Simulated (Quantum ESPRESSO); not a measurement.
# BaZrO3 (Pm-3m): functionals and potentials for phonons, part 4 of 7

Aim: how far do the phonons of BaZrO3 (Pm-3m) hang on the functional and the potentials?

Quantum ESPRESSO 7.5; DFT LDA, scalar-relativistic, plane waves, PseudoDojo norm-conserving pseudopotentials.

So far, mean static dielectric tensor (ions relaxed, fixed cell): step 6 (modes with the sum rule) 63.6; step 12 (PBE D3(BJ) GBRV ultrasoft, cell volume +4.1 %, cutoff 45 Ry) 61.3.

### 13. Check by a frozen phonon, PBE+D3(BJ), GBRV ultrasoft

Level of this step: DFT PBE+D3(BJ), scalar-relativistic, plane waves, GBRV ultrasoft pseudopotentials (Quantum ESPRESSO).

The atoms are moved along one mode, by 0.015 Å at most in any Cartesian component, and the restoring forces give its frequency without the response code: a check of the response kernel of this functional.

The input, frozen.in:

```
 &control
    calculation='scf',
    prefix='x',
    outdir='./tmp',
    pseudo_dir='./pseudo',
    tprnfor=.true.,
 /
 &system
    ibrav=1,
    celldm(1)=7.9483396,
    nat=5,
    ntyp=3,
    ecutwfc=45.0,
    ecutrho=270.0,
    occupations='fixed',
    nbnd=22,
    vdw_corr='grimme-d3',
    dftd3_version=4,
    dftd3_threebody=.false.,
 /
 &electrons
    conv_thr=1.0d-11,
    mixing_beta=0.7,
    electron_maxstep=100,
 /
ATOMIC_SPECIES
 Ba    137.3270  Ba.upf
 Zr     91.2240  Zr.upf
 O      15.9990  O.upf
ATOMIC_POSITIONS crystal
 Ba     0.000000134  -0.000038390   0.000000000
 Zr     0.500000656   0.499819795   0.500000000
 O     -0.000011365   0.498895241   0.500000000
 O      0.500003527   0.003566266   0.500000000
 O      0.500003527   0.498895241   0.000000000
K_POINTS automatic
 8 8 8 0 0 0
```

On the command line:

```console
> OMP_NUM_THREADS=1 mpirun -n 4 pw.x -nk 4 -in frozen.in > frozen.out
```

Log:

```text
[banner, memory and clock lines left out]
Program PWSCF v.7.5

     G-vector sticks info

     bravais-lattice index     =            1
     lattice parameter (alat)  =       7.9483  a.u.
     unit-cell volume          =     502.1451 (a.u.)^3
     number of atoms/cell      =            5
     number of atomic types    =            3
     number of electrons       =        40.00
     number of Kohn-Sham states=           22
     kinetic-energy cutoff     =      45.0000  Ry
     charge density cutoff     =     270.0000  Ry
     scf convergence threshold =      1.0E-11
     mixing beta               =       0.7000
     number of iterations used =            8  plain     mixing
     Exchange-correlation= SLA  PW   PBE  PBE
                           (   1   4   3   4   0   0   0)

     celldm(1)=   7.948340  celldm(2)=   0.000000  celldm(3)=   0.000000
     celldm(4)=   0.000000  celldm(5)=   0.000000  celldm(6)=   0.000000

     crystal axes: (cart. coord. in units of alat)
               a(1) = (   1.000000   0.000000   0.000000 )
               a(2) = (   0.000000   1.000000   0.000000 )
               a(3) = (   0.000000   0.000000   1.000000 )

     reciprocal axes: (cart. coord. in units 2 pi/alat)
               b(1) = (  1.000000  0.000000  0.000000 )
               b(2) = (  0.000000  1.000000  0.000000 )
               b(3) = (  0.000000  0.000000  1.000000 )

     PseudoPot. # 1 for Ba read from file:
     ./pseudo/Ba.upf
     Pseudo is Ultrasoft + core correction, Zval = 10.0
     Using radial grid of  907 points,  7 beta functions with:
                l(1) =   0
                l(2) =   0
                l(3) =   1
                l(4) =   1
                l(5) =   2
                l(6) =   2
                l(7) =   3
     Q(r) pseudized with  6 coefficients,  rinner =    1.700   1.700   1.700
                                                       1.700   1.700   1.700
                                                       1.700

     PseudoPot. # 2 for Zr read from file:
     ./pseudo/Zr.upf
     Pseudo is Ultrasoft + core correction, Zval = 12.0
     Using radial grid of  887 points,  6 beta functions with:
                l(1) =   0
                l(2) =   0
                l(3) =   1
                l(4) =   1
                l(5) =   2
                l(6) =   2
     Q(r) pseudized with  6 coefficients,  rinner =    1.200   1.200   1.200
                                                       1.200   1.200

     PseudoPot. # 3 for O  read from file:
     ./pseudo/O.upf
     Pseudo is Ultrasoft + core correction, Zval =  6.0
     Using radial grid of  737 points,  5 beta functions with:
                l(1) =   0
                l(2) =   0
                l(3) =   1
                l(4) =   1
                l(5) =   2
     Q(r) pseudized with  8 coefficients,  rinner =    0.900   0.900   0.900
                                                       0.900   0.900

     atomic species   valence    mass     pseudopotential
     Ba               10.00   137.32700     Ba( 1.00)
     Zr               12.00    91.22400     Zr( 1.00)
     O                 6.00    15.99900     O ( 1.00)

      2 Sym. Ops. (no inversion) found

   Cartesian axes

     site n.     atom                  positions (alat units)
         1        Ba     tau(   1) = (   0.0000001  -0.0000384   0.0000000  )
         2        Zr     tau(   2) = (   0.5000007   0.4998198   0.5000000  )
         3        O      tau(   3) = (  -0.0000114   0.4988952   0.5000000  )
         4        O      tau(   4) = (   0.5000035   0.0035663   0.5000000  )
         5        O      tau(   5) = (   0.5000035   0.4988952   0.0000000  )

     DFT-D3 Dispersion Correction (no 3-body):
       Reference C6 values for interpolation:

         atom   Coordination number   C6
         O          0.000            31.01
         O          0.993            25.63
         O          1.989            20.74
         Zr         0.000          3645.44
         Zr         1.935          1137.36
         Zr         3.911           917.38
         Ba         0.000         11453.98
         Ba         0.980          8343.57
         Ba         1.847          1433.10

       Values used:

         atom   Coordination number  R0_AB[au]  C6      C8
         Ba        22.217            4.896   1433.10 443516.35
         Zr        14.199            3.836    917.38 152111.45
         O          5.055            2.345     20.74    418.58
         O          5.055            2.345     20.74    418.58
         O          5.055            2.345     20.74    418.58

         Molecular C6 ( Ry / a.u.^6 ) =      6478.84

     number of k points=   170

     Number of k-points >= 100: set verbosity='high' to print them.

     Dense  grid:    37561 G-vectors     FFT dimensions: (  45,  45,  45)

     Smooth grid:    20377 G-vectors     FFT dimensions: (  36,  36,  36)

     Check: negative core charge=   -0.000002

     Initial potential from superposition of free atoms

     starting charge      39.9828, renormalised to      40.0000

     negative rho (up, down):  1.560E-01 0.000E+00
     Starting wfcs are   38 randomized atomic wfcs

     per-process dynamical memory:    82.2 Mb

     Self-consistent Calculation

     iteration #  1     ecut=    45.00 Ry     beta= 0.70
     Davidson diagonalization with overlap
     ethr =  1.00E-02,  avg # of iterations =  2.0

     negative rho (up, down):  1.551E-01 0.000E+00

     total energy              =    -266.35413833 Ry
     estimated scf accuracy    <       1.61083815 Ry

     iteration #  2     ecut=    45.00 Ry     beta= 0.70
     Davidson diagonalization with overlap
     ethr =  4.03E-03,  avg # of iterations =  4.9

     negative rho (up, down):  1.532E-01 0.000E+00

     total energy              =    -266.27159991 Ry
     estimated scf accuracy    <       4.62400912 Ry

     iteration #  3     ecut=    45.00 Ry     beta= 0.70
     Davidson diagonalization with overlap
     ethr =  4.03E-03,  avg # of iterations =  3.1

     negative rho (up, down):  1.532E-01 0.000E+00

     total energy              =    -267.18232554 Ry
     estimated scf accuracy    <       0.03804921 Ry

     iteration #  4     ecut=    45.00 Ry     beta= 0.70
     Davidson diagonalization with overlap
     ethr =  9.51E-05,  avg # of iterations =  3.8

     negative rho (up, down):  1.542E-01 0.000E+00

     total energy              =    -267.18300693 Ry
     estimated scf accuracy    <       0.02210892 Ry

     iteration #  5     ecut=    45.00 Ry     beta= 0.70
     Davidson diagonalization with overlap
     ethr =  5.53E-05,  avg # of iterations =  3.0

     negative rho (up, down):  1.545E-01 0.000E+00

     total energy              =    -267.18936092 Ry
     estimated scf accuracy    <       0.00291185 Ry

     iteration #  6     ecut=    45.00 Ry     beta= 0.70
     Davidson diagonalization with overlap
     ethr =  7.28E-06,  avg # of iterations =  4.4

     negative rho (up, down):  1.545E-01 0.000E+00

     total energy              =    -267.18934425 Ry
     estimated scf accuracy    <       0.00080811 Ry

     iteration #  7     ecut=    45.00 Ry     beta= 0.70
     Davidson diagonalization with overlap
     ethr =  2.02E-06,  avg # of iterations =  3.0

     negative rho (up, down):  1.545E-01 0.000E+00

     total energy              =    -267.18937386 Ry
     estimated scf accuracy    <       0.00010486 Ry

     iteration #  8     ecut=    45.00 Ry     beta= 0.70
     Davidson diagonalization with overlap
     ethr =  2.62E-07,  avg # of iterations =  3.7

     negative rho (up, down):  1.545E-01 0.000E+00

     total energy              =    -267.18941462 Ry
     estimated scf accuracy    <       0.00001802 Ry

     iteration #  9     ecut=    45.00 Ry     beta= 0.70
     Davidson diagonalization with overlap
     ethr =  4.51E-08,  avg # of iterations =  2.0

     negative rho (up, down):  1.545E-01 0.000E+00

     total energy              =    -267.18941109 Ry
     estimated scf accuracy    <       0.00001273 Ry

     iteration # 10     ecut=    45.00 Ry     beta= 0.70
     Davidson diagonalization with overlap
     ethr =  3.18E-08,  avg # of iterations =  2.0

     negative rho (up, down):  1.545E-01 0.000E+00

     total energy              =    -267.18941220 Ry
     estimated scf accuracy    <       0.00000096 Ry

     iteration # 11     ecut=    45.00 Ry     beta= 0.70
     Davidson diagonalization with overlap
     ethr =  2.39E-09,  avg # of iterations =  3.7

     negative rho (up, down):  1.545E-01 0.000E+00

     total energy              =    -267.18941254 Ry
     estimated scf accuracy    <       0.00000008 Ry

     iteration # 12     ecut=    45.00 Ry     beta= 0.70
     Davidson diagonalization with overlap
     ethr =  2.00E-10,  avg # of iterations =  2.0

     negative rho (up, down):  1.545E-01 0.000E+00

     total energy              =    -267.18941254 Ry
     estimated scf accuracy    <       0.00000002 Ry

     iteration # 13     ecut=    45.00 Ry     beta= 0.70
     Davidson diagonalization with overlap
     ethr =  6.20E-11,  avg # of iterations =  3.1

     negative rho (up, down):  1.545E-01 0.000E+00

     total energy              =    -267.18941254 Ry
     estimated scf accuracy    <          1.1E-09 Ry

     iteration # 14     ecut=    45.00 Ry     beta= 0.70
     Davidson diagonalization with overlap
     ethr =  2.68E-12,  avg # of iterations =  2.9

     negative rho (up, down):  1.545E-01 0.000E+00

     total energy              =    -267.18941254 Ry
     estimated scf accuracy    <          3.3E-10 Ry

     iteration # 15     ecut=    45.00 Ry     beta= 0.70
     Davidson diagonalization with overlap
     ethr =  8.35E-13,  avg # of iterations =  2.9

     negative rho (up, down):  1.545E-01 0.000E+00

     total energy              =    -267.18941254 Ry
     estimated scf accuracy    <          2.0E-11 Ry

     iteration # 16     ecut=    45.00 Ry     beta= 0.70
     Davidson diagonalization with overlap
     ethr =  1.00E-13,  avg # of iterations =  2.3

     negative rho (up, down):  1.545E-01 0.000E+00

     End of self-consistent calculation

     Number of k-points >= 100: set verbosity='high' to print the bands.

     highest occupied, lowest unoccupied level (ev):     9.8028   13.0144

!    total energy              =    -267.18941254 Ry
     estimated scf accuracy    <          3.8E-13 Ry

     The total energy is the sum of the following terms:
     one-electron contribution =     -52.33333082 Ry
     hartree contribution      =      50.27640840 Ry
     xc contribution           =     -67.75359287 Ry
     ewald contribution        =    -197.28952370 Ry
     DFT-D3 Dispersion         =      -0.08937355 Ry

     convergence has been achieved in  16 iterations

     negative rho (up, down):  1.545E-01 0.000E+00

     Forces acting on atoms (cartesian axes, Ry/au):

     atom    1 type  1   force =    -0.00000239    0.00076132    0.00000000
     atom    2 type  2   force =    -0.00000770    0.00238783    0.00000000
     atom    3 type  3   force =     0.00002637    0.00255593    0.00000000
     atom    4 type  3   force =    -0.00000814   -0.00826101    0.00000000
     atom    5 type  3   force =    -0.00000814    0.00255593    0.00000000

     Total force =     0.009359     Total SCF correction =     0.000000

     XML data file, charge density, pseudopotentials, collected wavefunctions
```

It took 48 s on 4 MPI ranks of Intel Xeon Platinum 8488C (Sapphire Rapids), shared host; 3.2 min of CPU time.

Read from the output:

| Item | Value |
| --- | --- |
| gap on the k-mesh | 3.212 eV |
| frequency from the forces | 490.5 cm⁻¹ |
| frequency from linear response | 490.2 cm⁻¹ |

The forces give 490.5 cm⁻¹ against 490.2 cm⁻¹ from linear response after the sum rule.

### 14. Check by a frozen phonon, PBE+D3(BJ), GBRV ultrasoft

The atoms are moved along one mode, by 0.015 Å at most in any Cartesian component, and the restoring forces give its frequency without the response code: a check of the response kernel of this functional.

Changes to frozen.in since step 13:

```diff
@@ -30,7 +30,7 @@
 ATOMIC_POSITIONS crystal
- Ba     0.000000134  -0.000038390   0.000000000
- Zr     0.500000656   0.499819795   0.500000000
- O     -0.000011365   0.498895241   0.500000000
- O      0.500003527   0.003566266   0.500000000
- O      0.500003527   0.498895241   0.000000000
+ Ba     0.001879992   0.000194383  -0.000159457
+ Zr     0.498836671   0.499879522   0.500098700
+ O     -0.002371080   0.499630960   0.500302780
+ O      0.496433734  -0.000244908   0.500302780
+ O      0.496433734   0.499630960   0.000201294
 K_POINTS automatic
```

Log:

```text
[banners, grids, parts of the stress and lines that vanish by symmetry left out]
[banner, memory and clock lines left out]
Program PWSCF v.7.5

[...]
kinetic-energy cutoff     =      45.0000  Ry
     charge density cutoff     =     270.0000  Ry
     scf convergence threshold =      1.0E-11
[...]
Exchange-correlation= SLA  PW   PBE  PBE
                           (   1   4   3   4   0   0   0)
[...]
number of k points=   260
[...]
End of self-consistent calculation
[...]
highest occupied, lowest unoccupied level (ev):     9.8021   13.0133
!    total energy              =    -267.18952592 Ry
[...]
convergence has been achieved in  15 iterations
[...]
atom    1 type  1   force =    -0.00160930   -0.00016658    0.00013664
     atom    2 type  2   force =     0.00065914    0.00006861   -0.00005587
     atom    3 type  3   force =     0.00023580    0.00003713   -0.00003027
     atom    4 type  3   force =     0.00035717    0.00002343   -0.00003051
     atom    5 type  3   force =     0.00035718    0.00003742   -0.00002000
     Total force =     0.001843     Total SCF correction =     0.000000

     XML data file, charge density, pseudopotentials, collected wavefunctions
```

Wall time 75 s (4 MPI ranks); 5 min of CPU time.

Read from the output:

- gap on the k-mesh: 3.211 eV
- frequency from the forces: 101.8 cm⁻¹
- frequency from linear response: 101.7 cm⁻¹

The forces give 101.8 cm⁻¹ against 101.7 cm⁻¹ from linear response after the sum rule.

### 15. Relaxing the cell and atoms, Wu-Cohen GGA, GBRV ultrasoft

The potential files stay those of the level before; they were made for another functional, which input_dft overrides.

This step: DFT Wu-Cohen GGA, scalar-relativistic, plane waves, GBRV ultrasoft pseudopotentials (Quantum ESPRESSO 7.5).

The input, relax.in:

```
 &control
    calculation='vc-relax',
    prefix='x',
    outdir='./tmp',
    pseudo_dir='./pseudo',
    tprnfor=.true.,
    tstress=.true.,
    forc_conv_thr=2.0d-05,
    etot_conv_thr=1.0d-07,
    nstep=40,
 /
 &system
    ibrav=1,
    celldm(1)=7.84169287,
    nat=5,
    ntyp=3,
    ecutwfc=54,
    ecutrho=324.0,
    input_dft='wc',
    occupations='fixed',
    nbnd=22,
 /
 &electrons
    conv_thr=1.0d-11,
    mixing_beta=0.7,
    electron_maxstep=100,
 /
 &ions
 /
 &cell
    press_conv_thr=0.2,
 /
ATOMIC_SPECIES
 Ba    137.3270  Ba.upf
 Zr     91.2240  Zr.upf
 O      15.9990  O.upf
ATOMIC_POSITIONS crystal
 Ba     0.000000000   0.000000000   0.000000000
 Zr     0.500000000   0.500000000   0.500000000
 O      0.000000000   0.500000000   0.500000000
 O      0.500000000   0.000000000   0.500000000
 O      0.500000000   0.500000000   0.000000000
K_POINTS automatic
 6 6 6 0 0 0
```

On the command line:

```console
> OMP_NUM_THREADS=1 mpirun -n 4 pw.x -nk 4 -in relax.in > relax.out
```

Log:

```text
[banners, grids, parts of the stress and lines that vanish by symmetry left out]
[banner, memory and clock lines left out]
Program PWSCF v.7.5

[...]
Exchange-correlation= WC
                           (   1   4  11   4   0   0   0)
[...]
kinetic-energy cutoff     =      54.0000  Ry
     charge density cutoff     =     324.0000  Ry
     scf convergence threshold =      1.0E-11
[...]
energy convergence thresh.=      1.0E-07
     force convergence thresh. =      2.0E-05
     press convergence thresh. =      2.0E-01
     Exchange-correlation= WC
                           (   1   4  11   4   0   0   0)
[...]
48 Sym. Ops., with inversion, found
[...]
number of k points=    20
[...]
End of self-consistent calculation
[...]
highest occupied, lowest unoccupied level (ev):    10.1908   13.4028
!    total energy              =    -266.78282036 Ry
[...]
press convergence thresh. =      2.0E-01
     Exchange-correlation= WC
                           (   1   4  11   4   0   0   0)
[...]
48 Sym. Ops., with inversion, found
[...]
number of k points=    20
[...]
End of self-consistent calculation
[...]
highest occupied, lowest unoccupied level (ev):     9.8087   12.9616
!    total energy              =    -266.78523154 Ry
[...]
convergence has been achieved in  14 iterations
[...]
atom    1 type  1   force =     0.00000000    0.00000000    0.00000000
     atom    2 type  2   force =     0.00000000    0.00000000    0.00000000
     atom    3 type  3   force =     0.00000000    0.00000000    0.00000000
     atom    4 type  3   force =     0.00000000    0.00000000    0.00000000
     atom    5 type  3   force =     0.00000000    0.00000000    0.00000000
     Total force =     0.000000     Total SCF correction =     0.000000
[...]
total   stress  (Ry/bohr**3)                   (kbar)     P=        0.09
[...]
XML data file, charge density, pseudopotentials, collected wavefunctions
```

Run time: 48 s. Hardware: 4 MPI ranks; 3.2 min of CPU time.

Relaxation path:

```tsv
step	energy less that of the first step (eV)	largest force (eV/Å)	pressure (GPa)	volume (Å³)
1	0.0000	0.0000	4.93	71.46
2	-0.0303	0.0000	0.53	73.27
3	-0.0307	0.0000	0.03	73.49
4	-0.0307	0.0000	0.00	73.50
5	-0.0328	0.0000	0.01	73.50
```

```tsv
conventional cell, symmetrised	before	after	change
a (Å)	4.150	4.189	+0.9 %
b (Å)	4.150	4.189	+0.9 %
c (Å)	4.150	4.189	+0.9 %
volume (Å³/atom)	14.29	14.70	+2.9 %
```

The relaxed structure:

```xyz
5
Lattice="4.1889 0.0000 0.0000 0.0000 4.1889 0.0000 0.0000 0.0000 4.1889" Properties=species:S:1:pos:R:3 pbc="T T T"
Ba    0.0000    0.0000    0.0000
Zr    2.0944    2.0944    2.0944
O     0.0000    2.0944    2.0944
O     2.0944    0.0000    2.0944
O     2.0944    2.0944    0.0000
```

This step gave:

* volume per atom: 14.70 Å³
* pressure: 0.009 GPa
* gap on the k-mesh: 3.153 eV

The volume changes by +2.9 % from the cell with which this run began.

### 16. Ground state, Wu-Cohen GGA, GBRV ultrasoft

The input, scf.in:

```
 &control
    calculation='scf',
    prefix='x',
    outdir='./tmp',
    pseudo_dir='./pseudo',
    tprnfor=.true.,
    tstress=.true.,
 /
 &system
    ibrav=1,
    celldm(1)=7.91581677,
    nat=5,
    ntyp=3,
    ecutwfc=45.0,
    ecutrho=270.0,
    input_dft='wc',
    occupations='fixed',
    nbnd=22,
 /
 &electrons
    conv_thr=1.0d-12,
    mixing_beta=0.7,
    electron_maxstep=100,
 /
ATOMIC_SPECIES
 Ba    137.3270  Ba.upf
 Zr     91.2240  Zr.upf
 O      15.9990  O.upf
ATOMIC_POSITIONS crystal
 Ba     0.000000000   0.000000000   0.000000000
 Zr     0.500000000   0.500000000   0.500000000
 O      0.000000000   0.500000000   0.500000000
 O      0.500000000   0.000000000   0.500000000
 O      0.500000000   0.500000000   0.000000000
K_POINTS automatic
 8 8 8 0 0 0
```

On the command line:

```console
> OMP_NUM_THREADS=1 mpirun -n 4 pw.x -nk 4 -in scf.in > scf.out
```

Log:

```text
[banners, grids, parts of the stress and lines that vanish by symmetry left out]
[banner, memory and clock lines left out]
Program PWSCF v.7.5

[...]
Exchange-correlation= WC
                           (   1   4  11   4   0   0   0)
[...]
kinetic-energy cutoff     =      45.0000  Ry
     charge density cutoff     =     270.0000  Ry
     scf convergence threshold =      1.0E-12
[...]
Exchange-correlation= WC
                           (   1   4  11   4   0   0   0)
[...]
48 Sym. Ops., with inversion, found
[...]
number of k points=    35
[...]
End of self-consistent calculation
[...]
highest occupied, lowest unoccupied level (ev):     9.8092   12.9623
!    total energy              =    -266.78382991 Ry
[...]
convergence has been achieved in  17 iterations
[...]
atom    1 type  1   force =     0.00000000    0.00000000    0.00000000
     atom    2 type  2   force =     0.00000000    0.00000000    0.00000000
     atom    3 type  3   force =     0.00000000    0.00000000    0.00000000
     atom    4 type  3   force =     0.00000000    0.00000000    0.00000000
     atom    5 type  3   force =     0.00000000    0.00000000    0.00000000
     Total force =     0.000000     Total SCF correction =     0.000000
[...]
total   stress  (Ry/bohr**3)                   (kbar)     P=        0.91
[...]
XML data file, charge density, pseudopotentials, collected wavefunctions
```

Wall time 17 s (4 MPI ranks).

Read from the output:

- pressure: 0.09100 GPa

(Continued in part 5 of 7.)

[Host names and launcher messages were left out of these logs when they were recorded.]

[Logs are printed without paths, hosts, clocks, repeated set-up lines and the standing remarks that a program may print on its own settings, such as how far it seeks lower states.]

[Hosts, paths, dates, database ids (printed as entryN), source tags and the programs' standing remarks are cut or masked in the printed files.]
